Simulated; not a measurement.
# The vacancy V_F in KZnF3 (Pm-3m) at charge 0

One charge state (0) of a vacancy in KZnF3 (Pm-3m), run in a cell of 40 host atoms with 1 F taken out.

Calculated with an electronic-structure code; plane-wave PAW DFT, r2SCAN; relaxation and single points of a defect supercell.

**1. The structure**

The cell holds 39 atoms: 8 K, 8 Zn and 23 F. Cell: a = 8.094 Å, b = 8.094 Å, c = 8.094 Å, α = 90.0°, β = 90.0°, γ = 90.0°. It derives from KZnF3 (space group Pm-3m). Nearest the centre at fractional (0.250, 0.500, 0.250): Zn2 at 2.02 Å, Zn12 at 2.02 Å, F13 at 2.86 Å, F3 at 2.86 Å, F10 at 2.86 Å, K11 at 2.86 Å, F5 at 2.86 Å, K15 at 2.86 Å.

Structure file:

```xyz
39
Lattice="8.0936 0.0000 0.0000 0.0000 8.0936 0.0000 0.0000 0.0000 8.0936" Properties=species:S:1:pos:R:3 pbc="T T T"
K     0.0000    0.0000    0.0000
Zn    2.0234    2.0234    2.0234
F     0.0000    2.0234    2.0234
F     2.0234    0.0000    2.0234
F     2.0234    2.0234    0.0000
K     0.0000    0.0000    4.0468
Zn    2.0234    2.0234    6.0702
F     0.0000    2.0234    6.0702
F     2.0234    0.0000    6.0702
F     2.0234    2.0234    4.0468
K     0.0000    4.0468    0.0000
Zn    2.0234    6.0702    2.0234
F     0.0000    6.0702    2.0234
F     2.0234    6.0702    0.0000
K     0.0000    4.0468    4.0468
Zn    2.0234    6.0702    6.0702
F     0.0000    6.0702    6.0702
F     2.0234    4.0468    6.0702
F     2.0234    6.0702    4.0468
K     4.0468    0.0000    0.0000
Zn    6.0702    2.0234    2.0234
F     4.0468    2.0234    2.0234
F     6.0702    0.0000    2.0234
F     6.0702    2.0234    0.0000
K     4.0468    0.0000    4.0468
Zn    6.0702    2.0234    6.0702
F     4.0468    2.0234    6.0702
F     6.0702    0.0000    6.0702
F     6.0702    2.0234    4.0468
K     4.0468    4.0468    0.0000
Zn    6.0702    6.0702    2.0234
F     4.0468    6.0702    2.0234
F     6.0702    4.0468    2.0234
F     6.0702    6.0702    0.0000
K     4.0468    4.0468    4.0468
Zn    6.0702    6.0702    6.0702
F     4.0468    6.0702    6.0702
F     6.0702    4.0468    6.0702
F     6.0702    6.0702    4.0468
```

Screening for the image-charge correction: ε∞ = 2.43, ε0 = 9.81, computed on the host (DFPT, PBEsol).

The cell's shortest repeat is 8.1 Å.

The total moment is held at 1 μB.

**2. Relaxing the atoms, r2SCAN**

Each atom starts 0.05 Å or so off its site in a random direction: a symmetric start keeps its symmetry, and would miss off-centre moves and Jahn–Teller distortions. Forces are taken at the zone centre alone. The electron count is odd, so at least one spin is unpaired; this run locks the moment at 1 μB.

q0_M1.relax/input.yaml reads:

```yaml
crystal:
  lattice:
    - [4.04680842, 0.0, 0.0]
    - [0.0, 4.04680842, 0.0]
    - [0.0, 0.0, 4.04680842]
  atoms:
    - { symbol: K, position: [0.0, 0.0, 0.0] }
    - { symbol: Zn, position: [0.5, 0.5, 0.5] }
    - { symbol: F, position: [0.0, 0.5, 0.5] }
    - { symbol: F, position: [0.5, 0.0, 0.5] }
    - { symbol: F, position: [0.5, 0.5, 0.0] }
  supercell: [2, 2, 2]
  defects: [{ vacancy: 13 }]
basis:
  ecutwfc: 500
  xc_grid: 2
hamiltonian:
  xc: r2scan
kpoints:
  mp_grid: { grid: [1, 1, 1] }
magnetization:
  spin_polarized: true
  initial_magnetization: 1
  spin_locking: { lock_magnetization: hard }
scf:
  occupations: { method: fixed }
  max_iter: 100
output:
  forces: true
  charged_corrections: { epsilon: 2.43, static_epsilon: 9.81 }
relax:
  f_tol: 0.02
  max_steps: 80
  random_displacement: { amplitude: 0.05, seed: 4532 }
checkpoint:
  write: "../q0_M1.relax.run"
  compress: false
  write_wavefunctions: true
  write_every: 100000
```

The run is started by

```
> dft run input.yaml --threads 4 --pin off --max-ram 6594MiB --backend cpu --events-out ev --progress --plain --runs-dir out
```

Numbers of over 12 decimals in the logs are rounded to 6 here.

Output:

```text
[... repeated set-up lines and file paths are left out, and long positions are rounded to six places ...]
Warning: This run holds its total moment fixed (magnetization.spin_locking.lock_magnetization: hard) and mixes its density by anderson or broyden (scf.mixing.algorithm, typed or taken by auto). [...]
Engine: dft, aarch64-unknown-linux-gnu
Pseudopotentials: kind: paw
Pseudopotential: K, paw, valence charge 9, recommended cutoff 500 eV (meta_gga), K.paw
Pseudopotential: Zn, paw, valence charge 12, recommended cutoff 500 eV (meta_gga), Zn.paw
Pseudopotential: F, paw, valence charge 7, recommended cutoff 500 eV (meta_gga), F.paw
Functional definition: r2SCAN
  parameter k0 = 0.174
  parameter k1 = 0.065
  parameter a1 = 4.9479
  exchange = r2scan_x(k0 = k0, k1 = k1, a1 = a1)
  correlation = r2scan_c
Crystal: 39 atoms, lattice volume = 530.186 Å³
Basis set: ecut = 500 eV, 13397 PW (Γ), exchange–correlation on 120×120×120 points (8 copies of the dense FFT grid, shifted against one another)
Bands: 204, of which v1, the nominal top of the filled ones, is band 165 counted from 1 (164 counted from 0)
Symmetry: 1 space group operations
k-points: 1
Non-local potential: K, projectors of the file, l = 0: 3, l = 1: 2, l = 2: 2
Non-local potential: Zn, projectors of the file, l = 0: 2, l = 1: 2, l = 2: 3, l = 3: 1
Non-local potential: F, projectors of the file, l = 0: 2, l = 1: 2, l = 2: 1
PAW form: soft (Blöchl's): semilocal exchange-correlation on the pseudo side does not see the compensation charge
PAW frozen core: K, regenerated for the run's functional (the file was generated under x = pbe(κ = 0.804, μ = 0.219515), c = pbe(β = 0.066725))
PAW frozen core: Zn, regenerated for the run's functional (the file was generated under x = pbe(κ = 0.804, μ = 0.219515), c = pbe(β = 0.066725))
PAW frozen core: F, regenerated for the run's functional (the file was generated under x = pbe(κ = 0.804, μ = 0.219515), c = pbe(β = 0.066725))
PAW one-centre angular grid: K, 302 points (default); XC on 160 Gauss nodes
PAW one-centre angular grid: Zn, 590 points (default); XC on 261 of its mesh's 2673 points in the sphere
PAW one-centre angular grid: F, 302 points (default); XC on 160 Gauss nodes
Initial density: superposition of atomic densities (chi_scale 0.1, normalization cell, long waves kept (reshape's long-wave potential 0.23 eV rms))
Starting moments: Σ|m| = 1 μB on 39 of 39 sites
Initial wavefunctions: pseudopotential atomic-orbital guess
Functional: x = r2scan, c = r2scan; τ floored in thin density (d = 2e-4 eV/Å³)
SCF iter   1: F=—  HF=-57651.401494 eV  |F-HF|=—  |Δ(HF+E_count)|=         —  Δρ=8.64e-2 (↑8.51e-2 ↓8.64e-2)  dr2=1.13e2  dr2_τ=3.35e-1  dr2_m=5.22e-2  M=1.000 μB ∫|m|=1.017 μB  β_m=1.20  ethr=3.10e-3  ⟨swp⟩=4.0  Hψ=1332  notcnv=0  defer=74
preconditioner: auto → Resta (q_TF=auto, 2.520 Å⁻¹)  ε∞=3.7  [insulator: Δε(μ)=1.917 eV  Ē_g=17.216 eV  n_scr=146 (ndim 8)  ℏωp=28.5 eV  f_vac=0.015  ε∞_Penn≈3.7]
spin=Collinear: Resta preconditioning applied to the charge; magnetization (m = ρ↑ − ρ↓) channel mixes plain (no charge-response kernel on spin).
SCF iter   2: F=—  HF=-57621.233356 eV  |F-HF|=—  |Δ(HF+E_count)|=    3.02e1  Δρ=3.97e-2 (↑3.97e-2 ↓3.92e-2)  dr2=2.84e1  dr2_τ=3.08e-1  dr2_m=3.25e-3  M=1.000 μB ∫|m|=1.077 μB  β_m=1.20  ethr=3.10e-3  ⟨swp⟩=3.0  Hψ=771  notcnv=0  defer=74  κ⁻¹=1.0e0(r=1)
SCF iter   3: F=—  HF=-57612.326760 eV  |F-HF|=—  |Δ(HF+E_count)|=    8.91e0  Δρ=1.53e-2 (↑1.48e-2 ↓1.53e-2)  dr2=5.25e0  dr2_τ=4.03e-2  dr2_m=1.57e-3  M=1.000 μB ∫|m|=1.062 μB  β_m=1.20  ethr=3.10e-3  ⟨swp⟩=3.0  Hψ=720  notcnv=0  defer=75  κ⁻¹=3.4e-2(r=2)
SCF iter   4: F=—  HF=-57610.344267 eV  |F-HF|=—  |Δ(HF+E_count)|=    1.98e0  Δρ=6.72e-3 (↑6.72e-3 ↓6.51e-3)  dr2=1.02e0  dr2_τ=9.59e-3  dr2_m=1.07e-3  M=1.000 μB ∫|m|=1.052 μB  β_m=1.20  ethr=1.60e-3  ⟨swp⟩=2.5  Hψ=774  notcnv=0  defer=73  κ⁻¹=9.4e-3(r=3)
SCF iter   5: F=—  HF=-57610.181210 eV  |F-HF|=—  |Δ(HF+E_count)|=   1.63e-1  Δρ=4.05e-3 (↑4.05e-3 ↓3.90e-3)  dr2=2.15e-1  dr2_τ=4.45e-3  dr2_m=3.24e-4  M=1.000 μB ∫|m|=1.064 μB  β_m=1.20  ethr=3.11e-4  ⟨swp⟩=2.5  Hψ=726  notcnv=0  defer=75  κ⁻¹=5.8e-4(r=4)
SCF iter   6: F=—  HF=-57610.229353 eV  |F-HF|=—  |Δ(HF+E_count)|=   4.81e-2  Δρ=1.89e-3 (↑1.63e-3 ↓1.89e-3)  dr2=5.95e-2  dr2_τ=5.96e-4  dr2_m=6.41e-4  M=1.000 μB ∫|m|=1.069 μB  β_m=1.20  ethr=6.54e-5  ⟨swp⟩=2.0  Hψ=546  notcnv=0  defer=75  κ⁻¹=2.6e-4(r=5)
SCF iter   7: F=—  HF=-57610.227320 eV  |F-HF|=—  |Δ(HF+E_count)|=   2.03e-3  Δρ=6.61e-4 (↑6.61e-4 ↓6.43e-4)  dr2=1.01e-2  dr2_τ=1.36e-4  dr2_m=1.06e-4  M=1.000 μB ∫|m|=1.069 μB  β_m=1.20  ethr=1.81e-5  ⟨swp⟩=3.0  Hψ=612  notcnv=0  defer=75  κ⁻¹=1.8e-4(r=6)
SCF iter   8: F=—  HF=-57610.226096 eV  |F-HF|=—  |Δ(HF+E_count)|=   1.22e-3  Δρ=3.47e-4 (↑3.47e-4 ↓3.29e-4)  dr2=1.31e-3  dr2_τ=4.57e-5  dr2_m=9.11e-6  M=1.000 μB ∫|m|=1.070 μB  β_m=1.20  ethr=3.08e-6  ⟨swp⟩=2.0  Hψ=677  notcnv=0  defer=75  κ⁻¹=2.1e-5(r=7)
SCF iter   9: F=—  HF=-57610.227550 eV  |F-HF|=—  |Δ(HF+E_count)|=   1.45e-3  Δρ=2.28e-4 (↑2.19e-4 ↓2.28e-4)  dr2=5.48e-4  dr2_τ=1.80e-5  dr2_m=1.13e-6  M=1.000 μB ∫|m|=1.070 μB  β_m=1.20  ethr=3.98e-7  ⟨swp⟩=2.0  Hψ=651  notcnv=0  defer=75  κ⁻¹=2.5e-6(r=8)
SCF iter  10: F=—  HF=-57610.228995 eV  |F-HF|=—  |Δ(HF+E_count)|=   1.44e-3  Δρ=1.13e-4 (↑1.13e-4 ↓1.06e-4)  dr2=1.25e-4  dr2_τ=6.03e-7  dr2_m=4.13e-7  M=1.000 μB ∫|m|=1.070 μB  β_m=1.20  ethr=1.66e-7  ⟨swp⟩=3.0  Hψ=686  notcnv=0  defer=75  κ⁻¹=4.4e-7(r=8)
SCF iter  11: F=—  HF=-57610.228910 eV  |F-HF|=—  |Δ(HF+E_count)|=   8.41e-5  Δρ=5.59e-5 (↑5.41e-5 ↓5.59e-5)  dr2=3.72e-5  dr2_τ=1.87e-7  dr2_m=6.07e-8  M=1.000 μB ∫|m|=1.070 μB  β_m=1.20  ethr=3.81e-8  ⟨swp⟩=2.5  Hψ=455  notcnv=0  defer=75  κ⁻¹=2.0e-6(r=8)
SCF iter  12: F=—  HF=-57610.228861 eV  |F-HF|=—  |Δ(HF+E_count)|=   4.95e-5  Δρ=1.31e-5 (↑1.25e-5 ↓1.31e-5)  dr2=1.14e-6  dr2_τ=3.28e-8  dr2_m=3.47e-8  M=1.000 μB ∫|m|=1.070 μB  β_m=1.20  ethr=3.04e-9  ⟨swp⟩=3.0  Hψ=1502  notcnv=0  κ⁻¹=1.1e-6(r=8)
SCF iter  13: F=-57610.228865 eV  HF=-57610.228863 eV  |F-HF|=2.42e-6  |Δ(HF+E_count)|=   1.85e-6  Δρ=9.59e-6 (↑9.59e-6 ↓9.24e-6)  dr2=5.94e-7  dr2_τ=1.45e-8  dr2_m=4.90e-9  M=1.000 μB ∫|m|=1.070 μB  ethr=3.46e-10  ⟨swp⟩=3.0  Hψ=894  notcnv=0
SCF 1 converged in 13 iterations: F = -57610.228865 eV  dr2 = 5.94e-7
  greatest PAW one-centre occupation: 0.993 electrons in one spin orbital (limit 2), on the Zn atom at site 1 (counted from 0), in its partial waves of l = 2
[...]
iter 1 solved again at ethr=1.84e-11 eV; its pass at ethr=3.10e-3 eV (dr2=6.06e-8 eV) is discarded
SCF iter   1: F=—  HF=-57610.543227 eV  |F-HF|=—  |Δ(HF+E_count)|=         —  Δρ=2.32e-6 (↑2.30e-6 ↓2.32e-6)  dr2=6.07e-8  dr2_τ=1.82e-9  dr2_m=2.86e-11  M=1.000 μB ∫|m|=1.072 μB  β_m=1.20  ethr=1.84e-11  ⟨swp⟩=1.0  Hψ=1136  notcnv=0
SCF iter   2: F=-57610.543228 eV  HF=-57610.543227 eV  |F-HF|=7.25e-8  |Δ(HF+E_count)|=   7.56e-8  Δρ=1.76e-6 (↑1.75e-6 ↓1.76e-6)  dr2=3.82e-8  dr2_τ=9.94e-10  dr2_m=5.86e-12  M=1.000 μB ∫|m|=1.072 μB  ethr=1.84e-11  ⟨swp⟩=3.0  Hψ=1038  notcnv=0
SCF 6 converged in 2 iterations: F = -57610.543228 eV  dr2 = 3.82e-8
NSCF: frozen V_eff on 1 k-points
the band table was solved once a step of the walk had ended and its energy, with any forces and stress, was formed, with the checks that follow a solve (1288 applications of the Hamiltonian). They found nothing against the state; [...]
SCF converged after 2 iterations
Stability not checked: this state was not tested for a lower state beside it, because the mixer in use, unlike msr1, does not test its closes by its own steps (another_mixer; see scf.mixing.algorithm and scf.lower_state_search)
Magnetization: 1.0000 μB (165.0000 up, 164.0000 down)
Absolute magnetization: 1.0796 μB (∫|ρ↑−ρ↓|, with the PAW one-centre terms)
Spin contamination: 0.0020 ħ² per cell (⟨S²⟩ above its minimum at these occupations)
Per-site moments (μB) at R_I (Å): [(0.0014152, 1.178447), (0.038033, 0.833205), (0.010904, 0.833239), [... 36 left out ...]
Free energy (F): -57610.543228 eV
Harris-Foulkes:  -57610.543227 eV  (|F-HF|=7.25e-8)
Internal energy: -57610.543228 eV  (E = F + TS)
E sigma→0 (E₀):  -57610.543228 eV
Fermi energy:    6.927467 (↑ 6.927467, ↓ 3.675257) eV
--- Per-component energies (eV) ---
  E_band       = -1457.960789
  E_kinetic    = 7875.072617
  E_local      = -32414.628047  (includes V_loc(G=0)·N_el)
  E_nonlocal   = 6798.671974
  E_hartree    = 12879.774032
  E_xc         = -3882.280280
  E_vxc        = -4585.068819  (∫ρ·V_xc dr)
  E_paw        = -25842.760731  (= ΣΔE_a)
  E_vpaw       = -5198.006237  (= ΣTr[D̂ρ^β])
  E_aug_tail   = 0.024410  (compensation charges beyond the density's cutoff)
  E_vtau       = 306.422354  (kinetic-family band-sum trace: ∫τ·v_τ [+ j·A + Jᵃ·Aᵃ] dr)
  E_ewald      = -23020.664767
  E_core_change = -3.752436  (= ΣΔE_core)
  E_smearing   = -0.000000  (= −TS)
  E_closure    = -0.000000  (closes the sum)
  Σ components = -57610.543228   (vs F -57610.543228, Δ=0.00e0)
--- Forces (eV/Å), atoms counted from 1 ---
  atom   1  K      0.00126404    -0.00058366     0.00034529
  atom   2  Zn    -0.00105092    -0.00146925    -0.00016101
  atom   3  F      0.00598781    -0.00022636    -0.00085241
  atom   4  F     -0.00143545    -0.00397794     0.00125638
  atom   5  F      0.00162549     0.00061134     0.00818769
  atom   6  K      0.00148195    -0.00051761    -0.00017223
  atom   7  Zn     0.00046150    -0.00235759     0.00013276
  atom   8  F     -0.00070744    -0.00265191    -0.00054757
  atom   9  F      0.00122857     0.00044485    -0.00077164
  atom  10  F      0.00053739     0.00093393    -0.00676438
  atom  11  K     -0.00063731     0.00078322    -0.00063413
  atom  12  Zn     0.00042235    -0.00060208     0.00066278
  atom  13  F      0.00169261    -0.00074423     0.00027538
  atom  14  F     -0.00142713     0.00155595     0.00458771
  atom  15  K      0.00039632     0.00107496     0.00101827
  atom  16  Zn     0.00077573    -0.00095081     0.00054164
  atom  17  F     -0.00515480     0.00279745    -0.00053756
  atom  18  F     -0.00119389    -0.00100015    -0.00003022
  atom  19  F     -0.00091346     0.00027918    -0.00403425
  atom  20  K     -0.00161426    -0.00077330     0.00019615
  atom  21  Zn    -0.00005893    -0.00255746    -0.00057977
  atom  22  F     -0.00769005    -0.00072471    -0.00116236
  atom  23  F      0.00067766     0.00127099     0.00042858
  atom  24  F     -0.00010395    -0.00058573     0.00000468
  atom  25  K     -0.00162040    -0.00069328     0.00031043
  atom  26  Zn    -0.00198577     0.00533619    -0.00025969
  atom  27  F     -0.00091788    -0.00011597    -0.00192785
  atom  28  F     -0.00073313     0.00172836     0.00079061
  atom  29  F      0.00139586    -0.00089909    -0.00088260
  atom  30  K      0.00068910     0.00179686    -0.00130382
  atom  31  Zn    -0.00147019    -0.00111146    -0.00350448
  atom  32  F     -0.00320429    -0.00135802     0.00043793
  atom  33  F     -0.00066036    -0.00427996     0.00022344
  atom  34  F      0.00030228     0.00148186    -0.00306057
  atom  35  K     -0.00088125     0.00189877     0.00188223
  atom  36  Zn     0.00209171    -0.00451430    -0.00325820
  atom  37  F      0.00439098     0.00181496     0.00150607
  atom  38  F      0.00139409    -0.00308349    -0.00021644
  atom  39  F     -0.00034024     0.00198707     0.00103285
  max |Σ_I F_I| component: 9.98e-3 eV/Å
--- Band table (eV) ---
  k-point 0 ↑: bands = ["-24.4502", "-24.4289", "-24.4287", "-24.4156", [... 196 left out ...] "15.5444", "15.5445", "15.7191", "15.7194"]
  k-point 0 ↓: bands = ["-24.4478", "-24.4268", "-24.4266", "-24.4124", [... 196 left out ...] "15.5696", "15.5698", "15.7347", "15.7349"]
--- Relaxed structure (5 steps of the walk, 5 accepted, 0 SCFs on fresh bases) ---
  F+E_penalty+E_count = -57610.54322750 eV   max|allowed force component| = 8.370e-3 eV/Å
  atoms:
    - { symbol: K, position: [-0.000192, -0.000478, -0.000269] }
    - { symbol: Zn, position: [0.249697, 0.253082, 0.249532] }
    - { symbol: F, position: [0.000133, 0.255484, 0.249843] }
    - { symbol: F, position: [0.249948, -0.000372, 0.249309] }
    - { symbol: F, position: [0.249400, 0.255646, -2.0185247497533485e-5] }
    - { symbol: K, position: [-0.000199, -0.000505, 0.499499] }
    - { symbol: Zn, position: [0.249662, 0.249915, 0.749543] }
    - { symbol: F, position: [-0.000708, 0.249217, 0.749415] }
    - { symbol: F, position: [0.249257, -0.000663, 0.749758] }
    - { symbol: F, position: [0.249830, 0.255278, 0.499105] }
    - { symbol: K, position: [-0.006587, 0.499442, -0.006686] }
    - { symbol: Zn, position: [0.249731, 0.746191, 0.249497] }
    - { symbol: F, position: [0.000315, 0.743629, 0.249436] }
    - { symbol: F, position: [0.249930, 0.743032, 8.063740734841938e-5] }
    - { symbol: K, position: [-0.006620, 0.499431, 0.505885] }
    - { symbol: Zn, position: [0.249650, 0.748843, 0.749519] }
    - { symbol: F, position: [-0.000631, 0.749549, 0.749785] }
    - { symbol: F, position: [0.250099, 0.499389, 0.749365] }
    - { symbol: F, position: [0.249579, 0.743450, 0.498954] }
    - { symbol: K, position: [0.499650, -0.000499, -0.000255] }
    - { symbol: Zn, position: [0.749700, 0.250046, 0.249610] }
    - { symbol: F, position: [0.499264, 0.255844, 0.249466] }
    - { symbol: F, position: [0.749572, -0.000555, 0.249670] }
    - { symbol: F, position: [0.749859, 0.248753, -0.000739] }
    - { symbol: K, position: [0.499631, -0.000523, 0.499463] }
    - { symbol: Zn, position: [0.749672, 0.247936, 0.749600] }
    - { symbol: F, position: [0.500032, 0.248336, 0.749872] }
    - { symbol: F, position: [0.750101, -0.000660, 0.749553] }
    - { symbol: F, position: [0.749409, 0.248844, 0.499964] }
    - { symbol: K, position: [0.505931, 0.499382, -0.006631] }
    - { symbol: Zn, position: [0.749743, 0.748978, 0.249684] }
    - { symbol: F, position: [0.499171, 0.743355, 0.249735] }
    - { symbol: F, position: [0.749918, 0.499573, 0.249591] }
    - { symbol: F, position: [0.749535, 0.750072, -0.000671] }
    - { symbol: K, position: [0.505979, 0.499379, 0.505799] }
    - { symbol: Zn, position: [0.749609, 0.750782, 0.749681] }
    - { symbol: F, position: [0.499940, 0.750324, 0.749369] }
    - { symbol: F, position: [0.749254, 0.499402, 0.749656] }
    - { symbol: F, position: [0.749882, 0.749960, 0.499978] }
```

Wall time 58 s (4 threads of Arm Neoverse V2, shared host); peak memory 1.3 GiB; 3.8 min of CPU time.

Step by step:

| step | energy less that of the first step (eV) | largest force component (eV/Å) |
| --- | --- | --- |
| 1 | 0.0000 | 0.7955 |
| 2 | -0.1282 | 0.5592 |
| 3 | -0.3105 | 0.1015 |
| 4 | -0.3144 | 0.0084 |
| 5 | -0.3144 | 0.0084 |

The atoms that moved most (Å, from the sites as typed, ahead of the random displacement, the mean shift of all atoms taken out):

| atom | dx | dy | dz | length |
| --- | --- | --- | --- | --- |
| K15 | -0.051 | 0.000 | 0.051 | 0.072 |
| K11 | -0.051 | 0.000 | -0.051 | 0.072 |
| K35 | 0.051 | -0.001 | 0.050 | 0.072 |
| K30 | 0.050 | 0.000 | -0.050 | 0.071 |
| F14 | 0.002 | -0.052 | 0.004 | 0.052 |
| F22 | -0.003 | 0.052 | -0.001 | 0.052 |
| F5 | -0.002 | 0.050 | 0.003 | 0.050 |
| F32 | -0.004 | -0.049 | 0.001 | 0.049 |

Final coordinates:

```xyz
39
Lattice="8.0936 0.0000 0.0000 0.0000 8.0936 0.0000 0.0000 0.0000 8.0936" Properties=species:S:1:pos:R:3 pbc="T T T"
K    -0.0016   -0.0039   -0.0022
Zn    2.0210    2.0483    2.0196
F     0.0011    2.0678    2.0221
F     2.0230   -0.0030    2.0178
F     2.0186    2.0691   -0.0002
K    -0.0016   -0.0041    4.0428
Zn    2.0207    2.0227    6.0665
F    -0.0057    2.0171    6.0655
F     2.0174   -0.0054    6.0683
F     2.0220    2.0661    4.0396
K    -0.0533    4.0423   -0.0541
Zn    2.0212    6.0394    2.0193
F     0.0025    6.0187    2.0188
F     2.0228    6.0138    0.0007
K    -0.0536    4.0422    4.0944
Zn    2.0206    6.0608    6.0663
F    -0.0051    6.0666    6.0685
F     2.0242    4.0419    6.0651
F     2.0200    6.0172    4.0383
K     4.0440   -0.0040   -0.0021
Zn    6.0678    2.0238    2.0202
F     4.0409    2.0707    2.0191
F     6.0668   -0.0045    2.0207
F     6.0691    2.0133   -0.0060
K     4.0438   -0.0042    4.0425
Zn    6.0676    2.0067    6.0670
F     4.0471    2.0099    6.0692
F     6.0710   -0.0053    6.0666
F     6.0654    2.0140    4.0465
K     4.0948    4.0418   -0.0537
Zn    6.0681    6.0619    2.0208
F     4.0401    6.0164    2.0213
F     6.0695    4.0433    2.0201
F     6.0664    6.0708   -0.0054
K     4.0952    4.0418    4.0937
Zn    6.0671    6.0765    6.0676
F     4.0463    6.0728    6.0651
F     6.0642    4.0420    6.0674
F     6.0693    6.0699    4.0466
```

The largest force component ends at 0.0084 eV/Å, within the tolerance of 0.02 eV/Å. The energy fell by 0.31 eV, counted from the randomly displaced start.

Neighbours of the ideal centre at the end:

| atom | distance (Å) |
| --- | --- |
| Zn12 | 1.993 |
| Zn2 | 1.998 |
| F19 | 2.818 |
| F32 | 2.819 |
| F14 | 2.821 |
| F13 | 2.823 |
| F22 | 2.824 |
| F10 | 2.826 |
| F5 | 2.830 |
| F3 | 2.830 |

[end of part 1 of 2]

[Logs are printed without paths, hosts, clocks, repeated set-up lines and the standing remarks that a program may print on its own settings, such as how far it seeks lower states.]

[Hosts, paths, dates, database ids (printed as entryN), source tags and the programs' standing remarks are cut or masked in the printed files.]

[A defect's name tells the site on which it was built; relaxed atoms can leave that site.]

[For some hosts the program warned that the k-mesh of the response run may be too coarse for force constants and the static dielectric constant; such warnings are not shown here.]
